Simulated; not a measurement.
# O_i (4-fold void) (0) in a 48-atom cell of ThSiO4 (I4_1/amd)

Aim: the structure, spin and electronic states of O_i (4-fold void) in ThSiO4 (I4_1/amd) with charge 0. The model is a cell of 48 host atoms with 1 O put in.

Main program and level: unnamed code; plane-wave PAW DFT, PBEsol; relaxation and single points of a defect supercell.

## Step 1: The structure

The cell holds 49 atoms: 8 Th, 8 Si and 33 O. Cell: a = 9.515 Å, b = 9.515 Å, c = 10.083 Å, α = 58.0°, β = 58.0°, γ = 64.0°. It derives from ThSiO4 (space group I4_1/amd). Nearest the centre at fractional (0.537, 0.588, 0.713): O49 at 0.00 Å, O26 at 2.00 Å, O35 at 2.00 Å, O18 at 2.01 Å, O39 at 2.01 Å, Th3 at 2.41 Å, Th6 at 2.41 Å, O47 at 2.88 Å.

Screening for the image-charge correction: ε∞ = (3.70, 3.70, 3.93), ε0 = (13.47, 13.47, 11.97), from a response run on this crystal (DFPT, PBEsol) at that run's own cell.

The cell's shortest repeat is 9.5 Å.

The total moment is held at 2 μB.

## Step 2: Relaxing the atoms, PBEsol

Random displacements of about 0.05 Å break the site symmetry at the start, so that the relaxation can reach a distorted minimum if there is one. Forces are taken at one point at (¼, ¼, ¼). The moment is locked at 2 μB to get this spin state; other moments, where tried, are runs of their own.

Input file q0_M2.relax/input.yaml:

```yaml
crystal:
  lattice:
    - [0.0, 7.12975487, 6.30160584]
    - [7.12975487, 0.0, 6.30160584]
    - [7.12975487, 7.12975487, 0.0]
  atoms:
    - { symbol: Th, position: [0.0, 0.0, 0.5] }
    - { symbol: Th, position: [0.25, 0.25, 0.75] }
    - { symbol: Th, position: [0.5, 0.5, 0.0] }
    - { symbol: Th, position: [0.75, 0.75, 0.25] }
    - { symbol: Th, position: [0.125, 0.625, 0.375] }
    - { symbol: Th, position: [0.375, 0.875, 0.625] }
    - { symbol: Th, position: [0.625, 0.125, 0.875] }
    - { symbol: Th, position: [0.875, 0.375, 0.125] }
    - { symbol: Si, position: [0.0, 0.0, 0.0] }
    - { symbol: Si, position: [0.25, 0.25, 0.25] }
    - { symbol: Si, position: [0.5, 0.5, 0.5] }
    - { symbol: Si, position: [0.75, 0.75, 0.75] }
    - { symbol: Si, position: [0.125, 0.625, 0.875] }
    - { symbol: Si, position: [0.375, 0.875, 0.125] }
    - { symbol: Si, position: [0.625, 0.125, 0.375] }
    - { symbol: Si, position: [0.875, 0.375, 0.625] }
    - { symbol: O, position: [0.24484005, 0.42207044, 0.25515995] }
    - { symbol: O, position: [0.49484005, 0.67207044, 0.50515995] }
    - { symbol: O, position: [0.74484005, 0.92207044, 0.75515995] }
    - { symbol: O, position: [0.99484005, 0.17207044, 0.00515995] }
    - { symbol: O, position: [0.11984005, 0.79707044, 0.70292956] }
    - { symbol: O, position: [0.36984005, 0.04707044, 0.95292956] }
    - { symbol: O, position: [0.61984005, 0.29707044, 0.20292956] }
    - { symbol: O, position: [0.86984005, 0.54707044, 0.45292956] }
    - { symbol: O, position: [0.04707044, 0.36984005, 0.63015995] }
    - { symbol: O, position: [0.29707044, 0.61984005, 0.88015995] }
    - { symbol: O, position: [0.54707044, 0.86984005, 0.13015995] }
    - { symbol: O, position: [0.79707044, 0.11984005, 0.38015995] }
    - { symbol: O, position: [0.17207044, 0.99484005, 0.82792956] }
    - { symbol: O, position: [0.42207044, 0.24484005, 0.07792956] }
    - { symbol: O, position: [0.67207044, 0.49484005, 0.32792956] }
    - { symbol: O, position: [0.92207044, 0.74484005, 0.57792956] }
    - { symbol: O, position: [0.07792956, 0.25515995, 0.24484005] }
    - { symbol: O, position: [0.32792956, 0.50515995, 0.49484005] }
    - { symbol: O, position: [0.57792956, 0.75515995, 0.74484005] }
    - { symbol: O, position: [0.82792956, 0.00515995, 0.99484005] }
    - { symbol: O, position: [0.20292956, 0.88015995, 0.29707044] }
    - { symbol: O, position: [0.45292956, 0.13015995, 0.54707044] }
    - { symbol: O, position: [0.70292956, 0.38015995, 0.79707044] }
    - { symbol: O, position: [0.95292956, 0.63015995, 0.04707044] }
    - { symbol: O, position: [0.13015995, 0.45292956, 0.86984005] }
    - { symbol: O, position: [0.38015995, 0.70292956, 0.11984005] }
    - { symbol: O, position: [0.63015995, 0.95292956, 0.36984005] }
    - { symbol: O, position: [0.88015995, 0.20292956, 0.61984005] }
    - { symbol: O, position: [0.00515995, 0.82792956, 0.17207044] }
    - { symbol: O, position: [0.25515995, 0.07792956, 0.42207044] }
    - { symbol: O, position: [0.50515995, 0.32792956, 0.67207044] }
    - { symbol: O, position: [0.75515995, 0.57792956, 0.92207044] }
  supercell: [1, 1, 1]
  defects: [{ interstitial: { symbol: O, position: [0.5367, 0.5883, 0.7133] } }]
basis:
  ecutwfc: 420
  xc_grid: 2
hamiltonian:
  xc: pbesol
kpoints:
  mp_grid: { grid: [1, 1, 1], shift: [0.25, 0.25, 0.25] }
magnetization:
  spin_polarized: true
  initial_magnetization: 2
  spin_locking: { lock_magnetization: hard }
scf:
  occupations: { method: fixed }
  max_iter: 60
output:
  forces: true
  charged_corrections: { epsilon: [3.7, 3.7, 3.93], static_epsilon: [13.47, 13.47, 11.97] }
relax:
  f_tol: 0.02
  max_steps: 80
  random_displacement: { amplitude: 0.05, seed: 3087 }
checkpoint:
  write: "../q0_M2.relax.run"
  compress: false
  write_wavefunctions: true
  write_every: 100000
```

Run with:

```
$ dft run input.yaml --threads 4 --pin off --max-ram 7536MiB --backend cpu --events-out ev --progress --plain --runs-dir out
```

Numbers of over 12 decimals in the logs are rounded to 6 here.

The program printed:

```text
[... repeated set-up lines and file paths are left out, and long positions are rounded to six places ...]
Engine: dft, aarch64-unknown-linux-gnu
Pseudopotentials: kind: paw
Pseudopotential: Th, paw, valence charge 12, recommended cutoff 420 eV (normal), Th.paw
Pseudopotential: Si, paw, valence charge 4, recommended cutoff 420 eV (normal), Si.paw
Pseudopotential: O, paw, valence charge 6, recommended cutoff 420 eV (normal), O.paw
Functional definition: PBEsol
  exchange = pbesol_x
  correlation = pbesol_c
Crystal: 49 atoms, lattice volume = 640.664 Å³
Basis set: ecut = 420 eV, 12505 PW (Γ), exchange–correlation on 128×128×144 points (8 copies of the dense FFT grid, shifted against one another)
Bands: 213, of which v1, the nominal top of the filled ones, is band 163 counted from 1 (162 counted from 0)
Symmetry: 1 space group operations
k-points: 1
Non-local potential: Th, projectors of the file, l = 0: 3, l = 1: 2, l = 2: 2, l = 3: 3
Non-local potential: Si, projectors of the file, l = 0: 2, l = 1: 2, l = 2: 2
Non-local potential: O, projectors of the file, l = 0: 2, l = 1: 2, l = 2: 1
PAW form: soft (Blöchl's): semilocal exchange-correlation on the pseudo side does not see the compensation charge
PAW frozen core: Th, regenerated for the run's functional, and the local potential with it (the file was generated under x = pbe(κ = 0.804, μ = 0.219515), c = pbe(β = 0.066725))
PAW frozen core: Si, regenerated for the run's functional, and the local potential with it (the file was generated under x = pbe(κ = 0.804, μ = 0.219515), c = pbe(β = 0.066725))
PAW frozen core: O, regenerated for the run's functional, and the local potential with it (the file was generated under x = pbe(κ = 0.804, μ = 0.219515), c = pbe(β = 0.066725))
PAW one-centre angular grid: Th, 590 points (default); XC on 64 Gauss nodes
PAW one-centre angular grid: Si, 110 points (default); XC on 64 Gauss nodes
PAW one-centre angular grid: O, 110 points (default); XC on 64 Gauss nodes
Initial density: superposition of atomic densities (chi_scale 0.1, normalization cell, long waves kept (reshape's long-wave potential 0.11 eV rms))
Starting moments: Σ|m| = 2 μB on 49 of 49 sites
Initial wavefunctions: pseudopotential atomic-orbital guess
Functional: x = pbesol(κ = 0.804, μ = 0.123457), c = pbesol(β = 0.046)
SCF iter   1: F=—  HF=-128017.101666 eV  |F-HF|=—  |Δ(HF+E_count)|=         —  Δρ=4.56e-2 (↑3.37e-2 ↓4.56e-2)  dr2=5.88e1  dr2_m=1.42e0  M=2.000 μB ∫|m|=2.084 μB  β_m=0.30  ethr=3.10e-3  ⟨swp⟩=3.0  Hψ=1368  notcnv=0  defer=86
preconditioner: auto → Resta (q_TF=auto, 2.438 Å⁻¹)  ε∞=5.7  [insulator: Δε(μ)=0.261 eV  Ē_g=11.902 eV  n_scr=160 (ndim 8)  ℏωp=25.8 eV  f_vac=0.000  ε∞_Penn≈5.7]
spin=Collinear: Resta preconditioning applied to the charge; magnetization (m = ρ↑ − ρ↓) channel mixes plain (no charge-response kernel on spin).
SCF iter   2: F=—  HF=-128008.317355 eV  |F-HF|=—  |Δ(HF+E_count)|=    8.78e0  Δρ=2.71e-2 (↑2.66e-2 ↓2.71e-2)  dr2=2.31e1  dr2_m=9.91e-1  M=2.000 μB ∫|m|=2.095 μB  β_m=0.49  ethr=3.10e-3  ⟨swp⟩=3.0  Hψ=685  notcnv=0  defer=91
SCF iter   3: F=—  HF=-128003.623338 eV  |F-HF|=—  |Δ(HF+E_count)|=    4.69e0  Δρ=1.90e-2 (↑1.07e-2 ↓1.90e-2)  dr2=6.38e0  dr2_m=2.40e-1  M=2.000 μB ∫|m|=2.094 μB  β_m=0.48  ethr=3.10e-3  ⟨swp⟩=4.5  Hψ=713  notcnv=0  defer=92
SCF iter   4: F=—  HF=-128002.517172 eV  |F-HF|=—  |Δ(HF+E_count)|=    1.11e0  Δρ=4.97e-3 (↑4.03e-3 ↓4.97e-3)  dr2=5.87e-1  dr2_m=1.32e-2  M=2.000 μB ∫|m|=2.104 μB  β_m=0.61  ethr=1.96e-3  ⟨swp⟩=4.0  Hψ=661  notcnv=0  defer=97
SCF iter   5: F=—  HF=-128002.481541 eV  |F-HF|=—  |Δ(HF+E_count)|=   3.56e-2  Δρ=2.03e-3 (↑1.88e-3 ↓2.03e-3)  dr2=1.08e-1  dr2_m=1.62e-3  M=2.000 μB ∫|m|=2.102 μB  β_m=0.67  ethr=1.80e-4  ⟨swp⟩=3.0  Hψ=707  notcnv=0  defer=96
SCF iter   6: F=—  HF=-128002.499383 eV  |F-HF|=—  |Δ(HF+E_count)|=   1.78e-2  Δρ=1.50e-3 (↑7.94e-4 ↓1.50e-3)  dr2=2.82e-2  dr2_m=2.03e-3  M=2.000 μB ∫|m|=2.104 μB  β_m=0.71  ethr=3.32e-5  ⟨swp⟩=2.5  Hψ=654  notcnv=0  defer=96
SCF iter   7: F=—  HF=-128002.505765 eV  |F-HF|=—  |Δ(HF+E_count)|=   6.38e-3  Δρ=5.45e-4 (↑3.79e-4 ↓5.45e-4)  dr2=4.80e-3  dr2_m=1.82e-4  M=2.000 μB ∫|m|=2.103 μB  β_m=0.73  ethr=8.64e-6  ⟨swp⟩=2.5  Hψ=654  notcnv=0  defer=96
SCF iter   8: F=—  HF=-128002.507726 eV  |F-HF|=—  |Δ(HF+E_count)|=   1.96e-3  Δρ=3.38e-4 (↑2.09e-4 ↓3.38e-4)  dr2=1.53e-3  dr2_m=6.32e-5  M=2.000 μB ∫|m|=2.103 μB  β_m=0.65  ethr=1.47e-6  ⟨swp⟩=2.0  Hψ=738  notcnv=0  defer=96
SCF iter   9: F=—  HF=-128002.507761 eV  |F-HF|=—  |Δ(HF+E_count)|=   3.44e-5  Δρ=8.68e-5 (↑6.46e-5 ↓8.68e-5)  dr2=1.10e-4  dr2_m=6.28e-6  M=2.000 μB ∫|m|=2.103 μB  β_m=0.73  ethr=4.69e-7  ⟨swp⟩=2.0  Hψ=618  notcnv=0  defer=96
SCF iter  10: F=—  HF=-128002.507825 eV  |F-HF|=—  |Δ(HF+E_count)|=   6.44e-5  Δρ=4.62e-5 (↑3.35e-5 ↓4.62e-5)  dr2=2.95e-5  dr2_m=1.69e-6  M=2.000 μB ∫|m|=2.103 μB  β_m=0.75  ethr=3.38e-8  ⟨swp⟩=2.0  Hψ=616  notcnv=0  defer=96
SCF iter  11: F=-128002.507836 eV  HF=-128002.507837 eV  |F-HF|=4.59e-7  |Δ(HF+E_count)|=   1.17e-5  Δρ=1.38e-5 (↑1.12e-5 ↓1.38e-5)  dr2=3.50e-6  dr2_m=9.94e-8  M=2.000 μB ∫|m|=2.103 μB  ethr=3.07e-9  ⟨swp⟩=4.0  Hψ=1201  notcnv=0
SCF 1 converged in 11 iterations: F = -128002.507836 eV  dr2 = 3.50e-6
  greatest PAW one-centre occupation: 0.980 electrons in one spin orbital (limit 2), on the Th atom at site 1 (counted from 0), in its partial waves of l = 0
relax step   1: F+E_penalty+E_count = -128002.50783642 eV  Δ(F+E_penalty+E_count) = +0.000e0 eV  max|allowed force component| = 3.438e0 eV/Å  Δτ_max = 0.0000 Å  (11 SCF iters, dr2 threshold 1.00e-5 eV, accepted)
[... the SCF cycles and remarks between the steps are left out from here to the last step ...]
relax step   2: F+E_penalty+E_count = -128004.26411125 eV  Δ(F+E_penalty+E_count) = -1.756e0 eV  max|allowed force component| = 1.651e0 eV/Å  Δτ_max = 0.1948 Å  (7 SCF iters, dr2 threshold 1.00e-4 eV, accepted)
relax step   3: F+E_penalty+E_count = -128004.95576088 eV  Δ(F+E_penalty+E_count) = -6.916e-1 eV  max|allowed force component| = 5.694e-1 eV/Å  Δτ_max = 0.2000 Å  (7 SCF iters, dr2 threshold 1.00e-4 eV, accepted)
relax step   4: F+E_penalty+E_count = -128005.00331100 eV  Δ(F+E_penalty+E_count) = -4.755e-2 eV  max|allowed force component| = 5.091e-1 eV/Å  Δτ_max = 0.2000 Å  (7 SCF iters, dr2 threshold 3.86e-5 eV, accepted)
relax step   5: F+E_penalty+E_count = -128005.05314194 eV  Δ(F+E_penalty+E_count) = -4.983e-2 eV  max|allowed force component| = 2.582e-1 eV/Å  Δτ_max = 0.2000 Å  (7 SCF iters, dr2 threshold 3.08e-5 eV, accepted)
relax step   6: F+E_penalty+E_count = -128005.06108584 eV  Δ(F+E_penalty+E_count) = -7.944e-3 eV  max|allowed force component| = 4.242e-1 eV/Å  Δτ_max = 0.1157 Å  (7 SCF iters, dr2 threshold 1.72e-5 eV, accepted)
relax step   7: F+E_penalty+E_count = -128005.07596235 eV  Δ(F+E_penalty+E_count) = -1.488e-2 eV  max|allowed force component| = 1.561e-1 eV/Å  Δτ_max = 0.0657 Å  (6 SCF iters, dr2 threshold 4.63e-5 eV, accepted)
relax step   8: F+E_penalty+E_count = -128005.08381231 eV  Δ(F+E_penalty+E_count) = -7.850e-3 eV  max|allowed force component| = 1.494e-1 eV/Å  Δτ_max = 0.0700 Å  (8 SCF iters, dr2 threshold 3.30e-6 eV, accepted)
relax step   9: F+E_penalty+E_count = -128005.09306723 eV  Δ(F+E_penalty+E_count) = -9.255e-3 eV  max|allowed force component| = 2.430e-1 eV/Å  Δτ_max = 0.0606 Å  (7 SCF iters, dr2 threshold 3.03e-6 eV, accepted)
relax step  10: F+E_penalty+E_count = -128005.10992027 eV  Δ(F+E_penalty+E_count) = -1.685e-2 eV  max|allowed force component| = 2.062e-1 eV/Å  Δτ_max = 0.1142 Å  (6 SCF iters, dr2 threshold 5.41e-5 eV, accepted)
relax step  11: F+E_penalty+E_count = -128005.12101069 eV  Δ(F+E_penalty+E_count) = -1.109e-2 eV  max|allowed force component| = 2.843e-1 eV/Å  Δτ_max = 0.1615 Å  (7 SCF iters, dr2 threshold 3.06e-5 eV, accepted)
relax step  12: F+E_penalty+E_count = -128005.10653361 eV  Δ(F+E_penalty+E_count) = +1.448e-2 eV  max|allowed force component| = 4.442e-1 eV/Å  Δτ_max = 0.1069 Å  (7 SCF iters, dr2 threshold 5.82e-5 eV, rejected (line search))
relax step  13: F+E_penalty+E_count = -128005.14493356 eV  Δ(F+E_penalty+E_count) = -2.392e-2 eV  max|allowed force component| = 9.257e-2 eV/Å  Δτ_max = 0.0535 Å  (10 SCF iters, accepted)
relax step  14: F+E_penalty+E_count = -128005.14695939 eV  Δ(F+E_penalty+E_count) = -2.026e-3 eV  max|allowed force component| = 6.497e-2 eV/Å  Δτ_max = 0.0176 Å  (7 SCF iters, dr2 threshold 9.09e-7 eV, accepted)
relax step  15: F+E_penalty+E_count = -128005.14813369 eV  Δ(F+E_penalty+E_count) = -1.174e-3 eV  max|allowed force component| = 3.330e-2 eV/Å  Δτ_max = 0.0221 Å  (7 SCF iters, dr2 threshold 4.48e-7 eV, accepted)
SCF iter   1: F=—  HF=-128005.147470 eV  |F-HF|=—  |Δ(HF+E_count)|=         —  Δρ=3.03e-4 (↑1.50e-4 ↓3.03e-4)  dr2=2.88e-4  dr2_m=2.05e-4  M=2.000 μB ∫|m|=2.123 μB  β_m=0.30  ethr=1.02e-6  ⟨swp⟩=4.0  Hψ=856  notcnv=0  defer=96
SCF iter   2: F=—  HF=-128005.147504 eV  |F-HF|=—  |Δ(HF+E_count)|=   3.36e-5  Δρ=2.13e-4 (↑1.11e-4 ↓2.13e-4)  dr2=1.28e-4  dr2_m=1.09e-4  M=2.000 μB ∫|m|=2.123 μB  β_m=0.63  ethr=8.82e-8  ⟨swp⟩=2.0  Hψ=567  notcnv=0  defer=84
SCF iter   3: F=—  HF=-128005.147560 eV  |F-HF|=—  |Δ(HF+E_count)|=   5.63e-5  Δρ=5.39e-5 (↑3.27e-5 ↓5.39e-5)  dr2=3.43e-5  dr2_m=3.25e-6  M=2.000 μB ∫|m|=2.123 μB  β_m=0.55  ethr=3.92e-8  ⟨swp⟩=2.0  Hψ=620  notcnv=0  defer=84
SCF iter   4: F=—  HF=-128005.148302 eV  |F-HF|=—  |Δ(HF+E_count)|=   7.42e-4  Δρ=9.58e-6 (↑8.55e-6 ↓9.58e-6)  dr2=1.18e-6  dr2_m=9.27e-8  M=2.000 μB ∫|m|=2.123 μB  β_m=0.66  ethr=1.05e-8  ⟨swp⟩=2.0  Hψ=620  notcnv=0  defer=84
SCF iter   5: F=—  HF=-128005.148302 eV  |F-HF|=—  |Δ(HF+E_count)|=   1.09e-7  Δρ=6.68e-6 (↑4.16e-6 ↓6.68e-6)  dr2=6.80e-7  dr2_m=2.62e-8  M=2.000 μB ∫|m|=2.123 μB  β_m=0.61  ethr=3.63e-10  ⟨swp⟩=2.0  Hψ=620  notcnv=0  defer=84
SCF iter   6: F=-128005.148302 eV  HF=-128005.148302 eV  |F-HF|=2.00e-8  |Δ(HF+E_count)|=   5.18e-8  Δρ=2.26e-6 (↑1.33e-6 ↓2.26e-6)  dr2=7.54e-8  dr2_m=4.50e-9  M=2.000 μB ∫|m|=2.123 μB  ethr=3.07e-11  ⟨swp⟩=3.0  Hψ=1382  notcnv=0
SCF 16 converged in 6 iterations: F = -128005.148302 eV  dr2 = 7.54e-8
relax step  16: F+E_penalty+E_count = -128005.14830167 eV  Δ(F+E_penalty+E_count) = -1.680e-4 eV  max|allowed force component| = 7.625e-3 eV/Å  Δτ_max = 0.0037 Å  (6 SCF iters, accepted)
NSCF: frozen V_eff on 1 k-points
the band table was solved once a step of the walk had ended and its energy, with any forces and stress, was formed, with the checks that follow a solve (2184 applications of the Hamiltonian). They found nothing against the state; [...]
SCF converged after 6 iterations
Stability checked in part: among states of this total moment the steps that led to this state did not find it unstable. No probe was made; neither looks for a lower state of another moment (fixed_total_moment; see scf.lower_state_search)
Magnetization: 2.0000 μB (164.0000 up, 162.0000 down)
Absolute magnetization: 2.1257 μB (∫|ρ↑−ρ↓|, with the PAW one-centre terms)
Spin contamination: 0.0087 ħ² per cell (⟨S²⟩ above its minimum at these occupations)
Per-site moments (μB) at R_I (Å): [(0.000300691, 0.966377), (3.144029345423733e-5, 0.967571), (-0.00348255, 0.971269), [... 46 left out ...]
Free energy (F): -128005.148302 eV
Harris-Foulkes:  -128005.148302 eV  (|F-HF|=2.00e-8)
Internal energy: -128005.148302 eV  (E = F + TS)
E sigma→0 (E₀):  -128005.148302 eV
Fermi energy:    8.016390 (↑ 7.956158, ↓ 8.016390) eV
--- Per-component energies (eV) ---
  E_band       = -346.186931
  E_kinetic    = 8011.902908
  E_local      = -15605.685867  (includes V_loc(G=0)·N_el)
  E_nonlocal   = 3056.169011
  E_hartree    = 5351.791381
  E_xc         = -5965.647146
  E_vxc        = -4927.109087  (∫ρ·V_xc dr)
  E_paw        = -104014.005968  (= ΣΔE_a)
  E_vpaw       = -1585.128908  (= ΣTr[D̂ρ^β])
  E_aug_tail   = 0.081491  (compensation charges beyond the density's cutoff)
  E_ewald      = -18842.269727
  E_core_change = 2.515615  (= ΣΔE_core)
  E_smearing   = -0.000000  (= −TS)
  E_closure    = 0.000000  (closes the sum)
  Σ components = -128005.148302   (vs F -128005.148302, Δ=0.00e0)
--- Forces (eV/Å), atoms counted from 1 ---
  atom   1  Th     0.00451060     0.00237269    -0.00316310
  atom   2  Th    -0.00136391     0.00148244     0.00182232
  atom   3  Th     0.00049402     0.00303952     0.00456924
  [... 2 atoms left out ...]
  atom   6  Th    -0.00381281    -0.00171223     0.00445425
  [... 4 atoms left out ...]
  atom  11  Si     0.00046248    -0.00166690     0.00762385
  [... 6 atoms left out ...]
  atom  18  O      0.00072170    -0.00369087     0.00116057
  [... 5 atoms left out ...]
  atom  24  O      0.00067632     0.00140799    -0.00170469
  [... 1 atom left out ...]
  atom  26  O      0.00019844    -0.00206279    -0.00046541
  [... 8 atoms left out ...]
  atom  35  O      0.00577408    -0.00338342     0.00054628
  [... 3 atoms left out ...]
  atom  39  O     -0.00340616     0.00702210    -0.00202712
  [... 7 atoms left out ...]
  atom  47  O      0.00019286    -0.00002479    -0.00497903
  [... 1 atom left out ...]
  atom  49  O     -0.00692063    -0.00341339     0.00426009
  max |Σ_I F_I| component: 7.33e-5 eV/Å
--- Band table (eV) ---
  k-point 0 ↑: bands = ["-28.7142", "-28.6909", "-28.6871", "-28.6624", [... 205 left out ...] "13.9150", "13.9349", "13.9412", "13.9541"]
  k-point 0 ↓: bands = ["-28.7132", "-28.6920", "-28.6848", "-28.6569", [... 205 left out ...] "13.9204", "13.9388", "13.9451", "13.9585"]
--- Relaxed structure (16 steps of the walk, 15 accepted, 0 SCFs on fresh bases) ---
  F+E_penalty+E_count = -128005.14830167 eV   max|allowed force component| = 7.625e-3 eV/Å
  atoms:
    - { symbol: Th, position: [0.001231, -0.001218, 0.495913] }
    - { symbol: Th, position: [0.247857, 0.248489, 0.754678] }
    - { symbol: Th, position: [0.494542, 0.504434, -0.005349] }
    [... 2 atoms left out ...]
    - { symbol: Th, position: [0.369642, 0.873759, 0.630047] }
    [... 4 atoms left out ...]
    - { symbol: Si, position: [0.494467, 0.498891, 0.501125] }
    [... 6 atoms left out ...]
    - { symbol: O, position: [0.475199, 0.682692, 0.494819] }
    [... 5 atoms left out ...]
    - { symbol: O, position: [0.886540, 0.531922, 0.441295] }
    [... 1 atom left out ...]
    - { symbol: O, position: [0.273144, 0.630295, 0.898130] }
    [... 8 atoms left out ...]
    - { symbol: O, position: [0.558541, 0.789166, 0.764128] }
    [... 3 atoms left out ...]
    - { symbol: O, position: [0.721126, 0.365895, 0.800805] }
    [... 7 atoms left out ...]
    - { symbol: O, position: [0.501876, 0.331921, 0.676023] }
    [... 1 atom left out ...]
    - { symbol: O, position: [0.596184, 0.609282, 0.676126] }
```

Wall time 3 min (4 threads of Arm Neoverse V1, shared host); peak memory 1.8 GiB.

Step by step:

```
step  energy less that of the first step (eV)  largest force component (eV/Å)
   1                                   0.0000                          3.4383
   2                                  -1.7563                          1.6506
   3                                  -2.4479                          0.5694
   4                                  -2.4955                          0.5091
   5                                  -2.5453                          0.2582
   6                                  -2.5532                          0.4242
   7                                  -2.5681                          0.1561
   8                                  -2.5760                          0.1494
   9                                  -2.5852                          0.2430
  10                                  -2.6021                          0.2062
  11                                  -2.6132                          0.2843
  12                                  -2.5987                          0.4442
  13                                  -2.6371                          0.0926
  14                                  -2.6391                          0.0650
  15                                  -2.6403                          0.0333
  16                                  -2.6405                          0.0076
```

Relaxation step 12 was tried and not accepted.

The atoms that moved most (Å, from the sites as typed, ahead of the random displacement, the mean shift of all atoms taken out):

```
atom      dx      dy      dz  length
 O49  -0.121   0.163   0.514   0.553
 O35   0.374   0.004   0.099   0.387
 O26   0.197  -0.038  -0.078   0.215
 O18  -0.004  -0.209  -0.050   0.215
 O24  -0.196   0.040   0.017   0.201
 O39  -0.081   0.161   0.032   0.182
 O19   0.000   0.120   0.056   0.133
 O40   0.040  -0.109  -0.063   0.132
```

The largest force component ends at 0.0076 eV/Å, within the tolerance of 0.02 eV/Å. The energy fell by 2.64 eV, counted from the randomly displaced start.

Neighbours of O49 at the end:

```csv
atom,distance (Å)
O39,2.107
O35,2.140
O18,2.308
Th6,2.502
Th3,2.531
O24,2.629
O26,2.673
Si16,2.721
```

(Part 1 of 3 ends here.)

[Logs are printed without paths, hosts, clocks, repeated set-up lines and the standing remarks that a program may print on its own settings, such as how far it seeks lower states.]

[Hosts, paths, dates, database ids (printed as entryN), source tags and the programs' standing remarks are cut or masked in the printed files.]

[A defect's name tells the site on which it was built; relaxed atoms can leave that site.]

[For some hosts the program warned that the k-mesh of the response run may be too coarse for force constants and the static dielectric constant; such warnings are not shown here.]
